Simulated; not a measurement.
# Fe3RhN: which magnetic order is lowest

Does Fe3RhN prefer parallel or opposed moments?

Calculated with an electronic-structure code; LDA; plane-wave spin-polarised DFT, collinear, default PAW files, self-consistent single point.

## (1) Starting point

It takes space group Pm-3m (No. 221, cubic). The conventional cell has a = 3.839 Å, b = 3.839 Å, c = 3.839 Å, α = 90.00°, β = 90.00°, γ = 90.00°. Fe has 2 N at 1.92 Å nearest. Rh has 12 Fe at 2.71 Å nearest. N has 6 Fe at 1.92 Å nearest. Farther neighbours and most contacts between anions are not listed.

Coordinates:

```cif
data_structure
_symmetry_space_group_name_H-M 'P 1'
_symmetry_Int_Tables_number 1
_cell_length_a 3.8394
_cell_length_b 3.8394
_cell_length_c 3.8394
_cell_angle_alpha 90.000
_cell_angle_beta 90.000
_cell_angle_gamma 90.000
_cell_volume 56.60
loop_
_atom_site_label
_atom_site_type_symbol
_atom_site_fract_x
_atom_site_fract_y
_atom_site_fract_z
_atom_site_occupancy
Fe1 Fe 0.00000 0.50000 0.50000 1
Fe2 Fe 0.50000 0.50000 0.00000 1
Fe3 Fe 0.50000 0.00000 0.50000 1
Rh4 Rh 0.00000 0.00000 0.00000 1
N5 N 0.50000 0.50000 0.50000 1
```

## (2) Order 1, typed as ferro +++

A self-consistent run from these starting moments shows which magnetic state they lead to.

All moments start parallel, the simplest order.

input.yaml

```yaml
crystal:
  lattice:
    - [3.8394358033, 0.0, 0.0]
    - [0.0, 3.8394358033, 0.0]
    - [0.0, 0.0, 3.8394358033]
  atoms:
    - { symbol: Fe, position: [0.0, 0.5, 0.5], spin: 2.8 }
    - { symbol: Fe, position: [0.5, 0.5, 0.0], spin: 2.8 }
    - { symbol: Fe, position: [0.5, 0.0, 0.5], spin: 2.8 }
    - { symbol: Rh, position: [0.0, 0.0, 0.0] }
    - { symbol: "N", position: [0.5, 0.5, 0.5] }
magnetization:
  spin_polarized: true
kpoints:
  mp_grid: { grid: [10, 10, 10] }
hamiltonian:
  xc: lda
scf:
  occupations: { method: fermi_dirac, width: 0.1 }
  lower_state_search: "off"
checkpoint:
  write: ground.run
  compress: false
  write_wavefunctions: false
  write_every: 100000
```

Run with:

```console
dft run input.yaml --threads 4 --pin off --max-ram 8192MiB --backend cpu --events-out ev --progress --plain --runs-dir out
```

Numbers of over 12 decimals in the logs are rounded to 6 here.

What it wrote:

```text
Engine: dft, x86_64-unknown-linux-gnu
Pseudopotentials: kind: paw
Pseudopotential: Fe, paw, valence charge 16, recommended cutoff 420 eV (normal), Fe.paw
Pseudopotential: Rh, paw, valence charge 17, recommended cutoff 420 eV (normal), Rh.paw
Pseudopotential: N, paw, valence charge 5, recommended cutoff 420 eV (normal), N.paw
Functional definition: SPW92
  exchange = slater_x
  correlation = pw_c
Crystal: 5 atoms, lattice volume = 56.598 Å³
Basis set: ecut = 420 eV, 1141 PW (Γ)
Bands: 48, of which v1, the nominal top of the filled ones, is band 35 counted from 1 (34 counted from 0)
Symmetry: 48 space group operations
Space group: Pm-3m (ITA 221), of the structure as read, at distance tolerance 3.8e-5 Å
Magnetic group: BNS 221.92 (UNI 1594), of the structure as read, at distance tolerance 3.8e-5 Å
k-points: 56 of 1000
Non-local potential: Fe, projectors of the file, l = 0: 3, l = 1: 2, l = 2: 3, l = 3: 1
Non-local potential: Rh, projectors of the file, l = 0: 3, l = 1: 2, l = 2: 2, l = 3: 1
Non-local potential: N, projectors of the file, l = 0: 2, l = 1: 2, l = 2: 1
PAW form: soft (Blöchl's): semilocal exchange-correlation on the pseudo side does not see the compensation charge
PAW frozen core: Fe, regenerated for the run's functional, and the local potential with it (the file was generated under x = pbe(κ = 0.804, μ = 0.219515), c = pbe(β = 0.066725))
PAW frozen core: Rh, regenerated for the run's functional, and the local potential with it (the file was generated under x = pbe(κ = 0.804, μ = 0.219515), c = pbe(β = 0.066725))
PAW frozen core: N, regenerated for the run's functional, and the local potential with it (the file was generated under x = pbe(κ = 0.804, μ = 0.219515), c = pbe(β = 0.066725))
PAW one-centre angular grid: Fe, 590 points (default); XC on 64 Gauss nodes
PAW one-centre angular grid: Rh, 590 points (default); XC on 64 Gauss nodes
PAW one-centre angular grid: N, 110 points (default); XC on 64 Gauss nodes
Initial density: superposition of atomic densities (chi_scale 0.1, normalization cell, long waves kept (reshape's long-wave potential 0.02 eV rms))
Starting moments: Σ|m| = 8.4 μB on 3 of 5 sites
Initial wavefunctions: pseudopotential atomic-orbital guess
Functional: x = slater, c = lda
SCF iter   1: F=—  HF=-19914.099773 eV  |F-HF|=—  |Δ(HF+E_count)|=         —  Δρ=1.45e-1 (↑6.47e-2 ↓1.45e-1)  dr2=3.27e1  dr2_m=1.80e0  M=6.283 μB ∫|m|=6.352 μB  β_m=0.30  ethr=3.10e-3  ⟨swp⟩=6.0  Hψ=17193  notcnv=0  defer=46
preconditioner: auto → Kerker (q_TF=auto, 2.827 Å⁻¹)  [metal: Δε(μ)=0.007 eV  Ē_g=8.728 eV  σ=0.100 eV  W_gap=0.02  n_scr=18 (ndim 8)  ℏωp=30.4 eV  f_vac=0.000  D(μ)=5.81/eV (n_scr^D=80)]
spin=Collinear: Kerker preconditioning applied to the charge; magnetization (m = ρ↑ − ρ↓) channel mixes plain (no charge-response kernel on spin).
SCF iter   2: F=—  HF=-19913.706174 eV  |F-HF|=—  |Δ(HF+E_count)|=   3.94e-1  Δρ=7.74e-2 (↑7.74e-2 ↓7.52e-2)  dr2=1.26e1  dr2_m=1.84e-1  M=7.776 μB ∫|m|=7.905 μB  β_m=1.00  ethr=3.10e-3  ⟨swp⟩=3.0  Hψ=10698  notcnv=0  defer=284
SCF iter   3: F=—  HF=-19912.704605 eV  |F-HF|=—  |Δ(HF+E_count)|=    1.00e0  Δρ=2.61e-2 (↑2.61e-2 ↓2.44e-2)  dr2=1.09e0  dr2_m=3.22e-2  M=7.835 μB ∫|m|=8.001 μB  β_m=1.00  ethr=3.10e-3  ⟨swp⟩=2.6  Hψ=9215  notcnv=0  defer=291
SCF iter   4: F=—  HF=-19912.709530 eV  |F-HF|=—  |Δ(HF+E_count)|=   4.93e-3  Δρ=1.47e-2 (↑6.51e-3 ↓1.47e-2)  dr2=2.04e-1  dr2_m=2.60e-2  M=7.719 μB ∫|m|=7.875 μB  β_m=0.30  ethr=1.55e-3  ⟨swp⟩=2.3  Hψ=6780  notcnv=0  defer=291
SCF iter   5: F=—  HF=-19912.723089 eV  |F-HF|=—  |Δ(HF+E_count)|=   1.36e-2  Δρ=7.11e-3 (↑7.11e-3 ↓5.10e-3)  dr2=9.31e-2  dr2_m=6.77e-3  M=7.891 μB ∫|m|=8.049 μB  β_m=1.00  ethr=2.92e-4  ⟨swp⟩=2.0  Hψ=6919  notcnv=0  defer=284
SCF iter   6: F=—  HF=-19912.729743 eV  |F-HF|=—  |Δ(HF+E_count)|=   6.65e-3  Δρ=2.79e-3 (↑2.79e-3 ↓1.70e-3)  dr2=4.56e-3  dr2_m=1.90e-3  M=7.902 μB ∫|m|=8.061 μB  β_m=0.30  ethr=1.33e-4  ⟨swp⟩=1.0  Hψ=5269  notcnv=0  defer=284
SCF iter   7: F=—  HF=-19912.743640 eV  |F-HF|=—  |Δ(HF+E_count)|=   1.39e-2  Δρ=5.00e-3 (↑7.89e-4 ↓5.00e-3)  dr2=1.62e-2  dr2_m=3.63e-3  M=7.886 μB ∫|m|=8.045 μB  β_m=0.30  ethr=6.51e-6  ⟨swp⟩=2.1  Hψ=7357  notcnv=0  defer=284
SCF iter   8: F=—  HF=-19912.749573 eV  |F-HF|=—  |Δ(HF+E_count)|=   5.93e-3  Δρ=1.87e-3 (↑1.73e-3 ↓1.87e-3)  dr2=1.78e-4  dr2_m=1.59e-3  M=7.919 μB ∫|m|=8.079 μB  β_m=1.00  ethr=6.51e-6  ⟨swp⟩=1.5  Hψ=5744  notcnv=0  defer=284
SCF iter   9: F=—  HF=-19912.752870 eV  |F-HF|=—  |Δ(HF+E_count)|=   3.30e-3  Δρ=7.59e-4 (↑7.59e-4 ↓6.75e-4)  dr2=5.12e-5  dr2_m=2.39e-4  M=7.941 μB ∫|m|=8.101 μB  β_m=1.00  ethr=2.54e-7  ⟨swp⟩=2.0  Hψ=9049  notcnv=0  defer=284
SCF iter  10: F=—  HF=-19912.754500 eV  |F-HF|=—  |Δ(HF+E_count)|=   1.63e-3  Δρ=4.42e-4 (↑4.28e-4 ↓4.42e-4)  dr2=1.44e-5  dr2_m=8.86e-5  M=7.956 μB ∫|m|=8.118 μB  β_m=1.00  ethr=7.32e-8  ⟨swp⟩=2.0  Hψ=8894  notcnv=0  defer=284
[...]
SCF iter  13: F=—  HF=-19912.756578 eV  |F-HF|=—  |Δ(HF+E_count)|=   3.80e-4  Δρ=1.95e-4 (↑1.79e-4 ↓1.95e-4)  dr2=6.95e-6  dr2_m=1.50e-5  M=7.982 μB ∫|m|=8.144 μB  β_m=0.30  ethr=5.53e-9  ⟨swp⟩=2.0  Hψ=9139  notcnv=0  defer=284
Mixer restart at iter 13: flushing history
spin-set hold released at iteration 13 (settled: charge residual and site-moment steps within their bounds): the magnetisation degrees of freedom join the quasi-Newton model from the next iteration; the mixer history was flushed
SCF iter  14: F=—  HF=-19912.756848 eV  |F-HF|=—  |Δ(HF+E_count)|=   2.70e-4  Δρ=2.55e-4 (↑2.53e-4 ↓2.55e-4)  dr2=3.04e-6  dr2_m=3.12e-5  M=7.987 μB ∫|m|=8.149 μB  β_m=0.65  ethr=5.53e-9  ⟨swp⟩=2.0  Hψ=9065  notcnv=0  defer=284
SCF iter  15: F=—  HF=-19912.757204 eV  |F-HF|=—  |Δ(HF+E_count)|=   3.56e-4  Δρ=5.87e-4 (↑4.11e-4 ↓5.87e-4)  dr2=5.87e-4  dr2_m=2.62e-5  M=7.999 μB ∫|m|=8.163 μB  β_m=0.56  ethr=4.34e-9  ⟨swp⟩=3.0  Hψ=10614  notcnv=0  defer=284
SCF iter  16: F=—  HF=-19912.757168 eV  |F-HF|=—  |Δ(HF+E_count)|=   3.58e-5  Δρ=3.66e-4 (↑2.53e-4 ↓3.66e-4)  dr2=7.68e-5  dr2_m=3.76e-5  M=8.007 μB ∫|m|=8.170 μB  β_m=0.78  ethr=4.34e-9  ⟨swp⟩=3.0  Hψ=10253  notcnv=0  defer=284
SCF iter  17: F=—  HF=-19912.757173 eV  |F-HF|=—  |Δ(HF+E_count)|=   4.46e-6  Δρ=1.10e-4 (↑9.46e-5 ↓1.10e-4)  dr2=7.14e-6  dr2_m=4.41e-6  M=8.011 μB ∫|m|=8.174 μB  β_m=0.89  ethr=4.34e-9  ⟨swp⟩=2.0  Hψ=8138  notcnv=0  defer=284
SCF iter  18: F=—  HF=-19912.757174 eV  |F-HF|=—  |Δ(HF+E_count)|=   1.07e-6  Δρ=6.93e-5 (↑3.23e-5 ↓6.93e-5)  dr2=4.88e-6  dr2_m=2.14e-7  M=8.013 μB ∫|m|=8.176 μB  β_m=0.74  ethr=4.34e-9  ⟨swp⟩=2.0  Hψ=8086  notcnv=0  defer=284
iter 19 met the thresholds in force, and the SCF goes on: an eigenvalue changes by 1.38 meV, over its tolerance of 0.50 meV (output.eigenvalues, Limitations)
SCF iter  19: F=-19912.757173 eV  HF=-19912.757173 eV  |F-HF|=7.24e-8  |Δ(HF+E_count)|=   6.57e-7  Δρ=1.17e-5 (↑5.25e-6 ↓1.17e-5)  dr2=8.53e-8  dr2_m=3.22e-8  M=8.013 μB ∫|m|=8.176 μB  β_m=0.87  ethr=1.43e-10  ⟨swp⟩=2.0  Hψ=15514  notcnv=0
SCF iter  20: F=-19912.757173 eV  HF=-19912.757173 eV  |F-HF|=7.48e-9  |Δ(HF+E_count)|=   2.38e-9  Δρ=4.28e-6 (↑3.05e-6 ↓4.28e-6)  dr2=9.56e-9  dr2_m=4.92e-9  M=8.013 μB ∫|m|=8.176 μB  ethr=1.22e-10  ⟨swp⟩=1.0  Hψ=11414  notcnv=0
SCF 1 converged in 20 iterations: F = -19912.757173 eV  dr2 = 9.56e-9
  greatest PAW one-centre occupation: 1.003 electrons in one spin orbital (limit 2), on the Fe atom at site 2 (counted from 0), in its partial waves of l = 1
SCF converged after 20 iterations
an eigenvalue changed by more than its tolerance at an iteration that met the thresholds in force, so the SCF went on 1 time: the last check found none over its tolerance
Magnetization: 8.0126 μB (39.0063 up, 30.9937 down)
Absolute magnetization: 8.1765 μB (∫|ρ↑−ρ↓|, with the PAW one-centre terms)
Spin contamination: 0.1154 ħ² per cell (⟨S²⟩ above its minimum at these occupations)
Per-site moments (μB) at R_I (Å): [(2.203670, 0.791884), (2.203670, 0.791884), (2.203670, 0.791884), (0.796045, 1.119893), (0.018812, 0.791884)]
Free energy (F): -19912.757173 eV
Harris-Foulkes:  -19912.757173 eV  (|F-HF|=7.48e-9)
Internal energy: -19912.569638 eV  (E = F + TS)
E sigma→0 (E₀):  -19912.663406 eV
Entropy (-TS):   -0.187534 eV (-37.507 meV/atom)
Fermi energy:    17.487741 eV
--- Per-component energies (eV) ---
  E_band       = -812.687419
  E_kinetic    = 1749.368628
  E_local      = -8466.330668  (includes V_loc(G=0)·N_el)
  E_nonlocal   = 1080.709981
  E_hartree    = 3408.636722
  E_xc         = -628.357070
  E_vxc        = -804.874591  (∫ρ·V_xc dr)
  E_paw        = -7499.037386  (= ΣΔE_a)
  E_vpaw       = -1188.838515  (= ΣTr[D̂ρ^β])
  E_aug_tail   = 0.003561  (compensation charges beyond the density's cutoff)
  E_ewald      = -9559.470540
  E_core_change = 1.907133  (= ΣΔE_core)
  E_smearing   = -0.187534  (= −TS)
  E_closure    = -0.000000  (closes the sum)
  Σ components = -19912.757173   (vs F -19912.757173, Δ=0.00e0)
```

Elapsed: 8.3 s, on 4 threads of Intel Xeon Platinum 8488C (Sapphire Rapids), shared host; peak memory 0.55 GiB.

In the SCF lines HF is the Harris–Foulkes energy and dr2 the Hartree energy of the density residual, in eV; the loop may stop once dr2 is under the threshold and the program's other checks hold. Hψ counts applications of the Hamiltonian.

Site moment by atom:

```csv
atom,site moment (μB)
Fe1,2.20
Fe2,2.20
Fe3,2.20
Rh4,0.80
N5,0.02
```

The run ends ferromagnetic, with moments up to 2.20 μB.

## (3) Run 2 (ferri ++−)

Opposed moments come next; the k mesh has the same density, so that energies compare.

input.yaml, as its differences from that of step 2:

```diff
@@ -8,3 +8,3 @@
     - { symbol: Fe, position: [0.5, 0.5, 0.0], spin: 2.8 }
-    - { symbol: Fe, position: [0.5, 0.0, 0.5], spin: 2.8 }
+    - { symbol: Fe, position: [0.5, 0.0, 0.5], spin: -2.8 }
     - { symbol: Rh, position: [0.0, 0.0, 0.0] }
```

What it wrote:

```text
[...]
Crystal: 5 atoms, lattice volume = 56.598 Å³
Basis set: ecut = 420 eV, 1141 PW (Γ)
Bands: 48, of which v1, the nominal top of the filled ones, is band 35 counted from 1 (34 counted from 0)
Symmetry: 16 space group operations
[...]
k-points: 126 of 1000
[...]
Starting moments: Σ|m| = 8.4 μB on 3 of 5 sites
[...]
SCF iter   1: F=—  HF=-19913.803444 eV  |F-HF|=—  |Δ(HF+E_count)|=         —  Δρ=1.27e-1 (↑9.35e-2 ↓1.27e-1)  dr2=3.06e1  dr2_m=2.04e0  M=2.001 μB ∫|m|=6.022 μB  β_m=0.30  ethr=3.10e-3  ⟨swp⟩=5.6  Hψ=38788  notcnv=0  defer=248
[...]
SCF iter   8: F=—  HF=-19912.526887 eV  |F-HF|=—  |Δ(HF+E_count)|=   2.23e-3  Δρ=3.86e-3 (↑3.86e-3 ↓3.71e-3)  dr2=8.13e-3  dr2_m=5.58e-3  M=2.767 μB ∫|m|=7.065 μB  β_m=0.30  ethr=2.44e-5  ⟨swp⟩=1.0  Hψ=11875  notcnv=0  defer=633
[...]
spin-set hold released at iteration 8 (site moments contracting): the magnetisation degrees of freedom join the quasi-Newton model from the next iteration; the mixer history was flushed
SCF iter   9: F=—  HF=-19912.528105 eV  |F-HF|=—  |Δ(HF+E_count)|=   1.22e-3  Δρ=3.25e-3 (↑3.25e-3 ↓2.79e-3)  dr2=7.41e-4  dr2_m=4.61e-3  M=2.796 μB ∫|m|=7.071 μB  β_m=0.58  ethr=1.16e-5  ⟨swp⟩=1.0  Hψ=11529  notcnv=0  defer=633
[...]
SCF iter  20: F=-19912.533212 eV  HF=-19912.533212 eV  |F-HF|=8.20e-8  |Δ(HF+E_count)|=   3.65e-8  Δρ=8.90e-6 (↑8.90e-6 ↓5.46e-6)  dr2=9.09e-8  dr2_m=7.12e-9  M=3.051 μB ∫|m|=6.957 μB  ethr=1.43e-10  ⟨swp⟩=1.9  Hψ=26701  notcnv=0
SCF 1 converged in 20 iterations: F = -19912.533212 eV  dr2 = 9.09e-8
[...]
SCF converged after 20 iterations
Magnetization: 3.0514 μB (36.5257 up, 33.4743 down)
Absolute magnetization: 6.9571 μB (∫|ρ↑−ρ↓|, with the PAW one-centre terms)
[...]
Per-site moments (μB) at R_I (Å): [(2.077093, 0.791884), (2.077093, 0.791884), (-1.635581, 0.791884), (0.330812, 1.119893), (-0.00738401, 0.791884)]
Free energy (F): -19912.533212 eV
[...]
Internal energy: -19912.280418 eV  (E = F + TS)
E sigma→0 (E₀):  -19912.406815 eV
Entropy (-TS):   -0.252794 eV (-50.559 meV/atom)
Fermi energy:    17.619445 eV
[...]
```

Elapsed: 13 s, on 4 threads; peak memory 0.76 GiB.

Site moment by atom:

```csv
atom,site moment (μB)
Fe1,2.08
Fe2,2.08
Fe3,-1.64
Rh4,0.33
N5,-0.01
```

The run ends ferrimagnetic, with moments up to 2.08 μB, 44.8 meV an atom above the first run in free energy.

## (4) Start 3: antiferro q=(0,0,1/2) +−+−−+

Wavevectors q are in fractions of the reciprocal vectors of the first cell as typed.

This order needs a doubled cell of 10 atoms.

input.yaml, the sections that differ from step 3:

```yaml
crystal:
  lattice:
    - [3.8394358033, 0.0, 0.0]
    - [0.0, 3.8394358033, 0.0]
    - [0.0, 0.0, 7.6788716066]
  atoms:
    - { symbol: Fe, position: [0.0, 0.5, 0.25], spin: 2.8 }
    - { symbol: Fe, position: [0.0, 0.5, 0.75], spin: -2.8 }
    - { symbol: Fe, position: [0.5, 0.5, 0.0], spin: 2.8 }
    - { symbol: Fe, position: [0.5, 0.5, 0.5], spin: -2.8 }
    - { symbol: Fe, position: [0.5, 0.0, 0.25], spin: -2.8 }
    - { symbol: Fe, position: [0.5, 0.0, 0.75], spin: 2.8 }
    - { symbol: Rh, position: [0.0, 0.0, 0.0] }
    - { symbol: Rh, position: [0.0, 0.0, 0.5] }
    - { symbol: "N", position: [0.5, 0.5, 0.25] }
    - { symbol: "N", position: [0.5, 0.5, 0.75] }
kpoints:
  mp_grid: { grid: [10, 10, 5] }
# magnetization, hamiltonian, scf, checkpoint: as in step 3
```

What it wrote:

```text
[...]
Crystal: 10 atoms, lattice volume = 113.196 Å³
Basis set: ecut = 420 eV, 2249 PW (Γ)
Bands: 95, of which v1, the nominal top of the filled ones, is band 70 counted from 1 (69 counted from 0)
Symmetry: 8 space group operations
[...]
k-points: 63 of 500 (time reversal used)
[...]
Starting moments: Σ|m| = 16.8 μB on 6 of 10 sites
[...]
Free energy (F): -39825.226650 eV
[...]
Internal energy: -39824.763010 eV  (E = F + TS)
E sigma→0 (E₀):  -39824.994830 eV
Entropy (-TS):   -0.463640 eV (-46.364 meV/atom)
Fermi energy:    17.611473 eV
[...]
[key lines of the parts left out:]
SCF converged after 19 iterations
Magnetization: 0.0000 μB (70.0000 up, 70.0000 down)
```

The job ended after 23 s (4 threads; peak memory 1.1 GiB).

Site moment by atom:

```csv
atom,site moment (μB)
Fe1,1.93
Fe2,-1.93
Fe3,1.91
Fe4,-1.91
Fe5,-1.93
Fe6,1.93
Rh7,0.33
Rh8,-0.33
N9,0.00
N10,0.00
```

The run ends antiferromagnetic, with moments up to 1.93 μB, 28.8 meV an atom above the first run in free energy.

## (5) Start 4: antiferro q=(1/2,1/2,1/2) +−+−+−

A self-consistent run from these starting moments shows which magnetic state they lead to.

The cell is doubled to 10 atoms to hold this order.

This run holds the same structure in another cell (a 3.839 → 7.679 Å, b 3.839 → 5.430 Å, c 7.679 → 5.430 Å, α 90.0 → 60.0°, β 90.0 → 45.0°, γ 90.0 → 45.0°).

input.yaml, the sections that differ from step 4:

```yaml
crystal:
  lattice:
    - [7.6788716066, 0.0, 0.0]
    - [3.8394358033, 3.8394358033, 0.0]
    - [3.8394358033, 0.0, 3.8394358033]
  atoms:
    - { symbol: Fe, position: [0.5, 0.5, 0.5], spin: 2.8 }
    - { symbol: Fe, position: [0.0, 0.5, 0.5], spin: -2.8 }
    - { symbol: Fe, position: [0.0, 0.5, 0.0], spin: 2.8 }
    - { symbol: Fe, position: [0.5, 0.5, 0.0], spin: -2.8 }
    - { symbol: Fe, position: [0.0, 0.0, 0.5], spin: 2.8 }
    - { symbol: Fe, position: [0.5, 0.0, 0.5], spin: -2.8 }
    - { symbol: Rh, position: [0.0, 0.0, 0.0] }
    - { symbol: Rh, position: [0.5, 0.0, 0.0] }
    - { symbol: "N", position: [0.75, 0.5, 0.5] }
    - { symbol: "N", position: [0.25, 0.5, 0.5] }
kpoints:
  mp_grid: { grid: [5, 10, 10] }
# magnetization, hamiltonian, scf, checkpoint: as in step 4
```

What it wrote:

```text
[...]
Crystal: 10 atoms, lattice volume = 113.196 Å³
Basis set: ecut = 420 eV, 2229 PW (Γ)
Bands: 95, of which v1, the nominal top of the filled ones, is band 70 counted from 1 (69 counted from 0)
Symmetry: 12 space group operations
[...]
k-points: 58 of 500
[...]
Starting moments: Σ|m| = 16.8 μB on 6 of 10 sites
[...]
Free energy (F): -39825.008438 eV
[...]
Internal energy: -39824.554052 eV  (E = F + TS)
E sigma→0 (E₀):  -39824.781245 eV
Entropy (-TS):   -0.454386 eV (-45.439 meV/atom)
Fermi energy:    17.607422 eV
[...]
[key lines of the parts left out:]
SCF converged after 16 iterations
Magnetization: 0.0000 μB (70.0000 up, 70.0000 down)
```

Run time: 12 s. Hardware: 4 threads; peak memory 1.1 GiB; 44 s of CPU time.

The run ends antiferromagnetic, with moments up to 1.84 μB, 50.6 meV an atom above the first run in free energy.

## (6) Ranking

Lowest of the starts tried; no proof of the ground state. Ranking, by row:

```csv
typed order,final state,order kept,energy over the lowest (meV an atom),energy (meV a magnetic atom),largest moment (μB),net moment (μB a cell),atoms
ferro +++,ferromagnetic,yes,0,0,2.204,8.013,5
"antiferro q=(0,0,1/2) +-+--+",antiferromagnetic,yes,28.77,47.95,1.928,0,10
ferri ++-,ferrimagnetic,yes,44.79,74.65,2.077,3.051,5
"antiferro q=(1/2,1/2,1/2) +-+-+-",antiferromagnetic,yes,50.59,84.32,1.839,0,10
```

## (7) Outcome

```json
{
  "lowest state found": "ferromagnetic (typed ferro +++)",
  "largest site moment in that state": "2.20 μB",
  "net moment a cell in that state": "8.01 μB",
  "next state": "antiferromagnetic, 47.9 meV a magnetic atom higher"
}
```

In words: Of the runs that finished, the ferromagnetic state from the start «ferro +++» lies lowest, with moments up to 2.20 μB, 48 meV a magnetic atom below the next, an antiferromagnetic state. A coupling run on the lowest state with moments reads a negative rotation (-40 meV a cell at q = (0.00, 0.00, -0.50) of its cell, a point of a coarse mesh), so another order, collinear or not, may lie lower; for orders in the ranking the self-consistent energies outweigh this reading. These are free energies at a smearing of 0.1 eV.

What this leaves open: Only free energies at a smearing of 0.1 eV are compared; with states at the Fermi level the differences shift at zero width. Only the starts of this study were tried; further patterns, canted and longer-period orders are not in the ranking. The cell is a computed entry of a database, at its computed volume; whether it is the phase that this substance takes at low temperature was not checked, so the results belong to this structure alone. The self-consistent state leaves out spin–orbit coupling, though moments sit on 4d or 5d atoms. The program's own search for lower states was off in the run that this rests on.

[Logs and program files are shortened in this print: banners, set-up blocks, solver, clock and traceback lines can be left out without a mark of their own.]

[Logs are printed without paths, hosts, clocks, repeated set-up lines and the standing remarks that a program may print on its own settings, such as how far it seeks lower states.]

[Hosts, paths, dates, database ids (printed as entryN), source tags and the programs' standing remarks are cut or masked in the printed files.]

[Where a cell is said to come from a database of computed structures, the database is the Materials Project.]
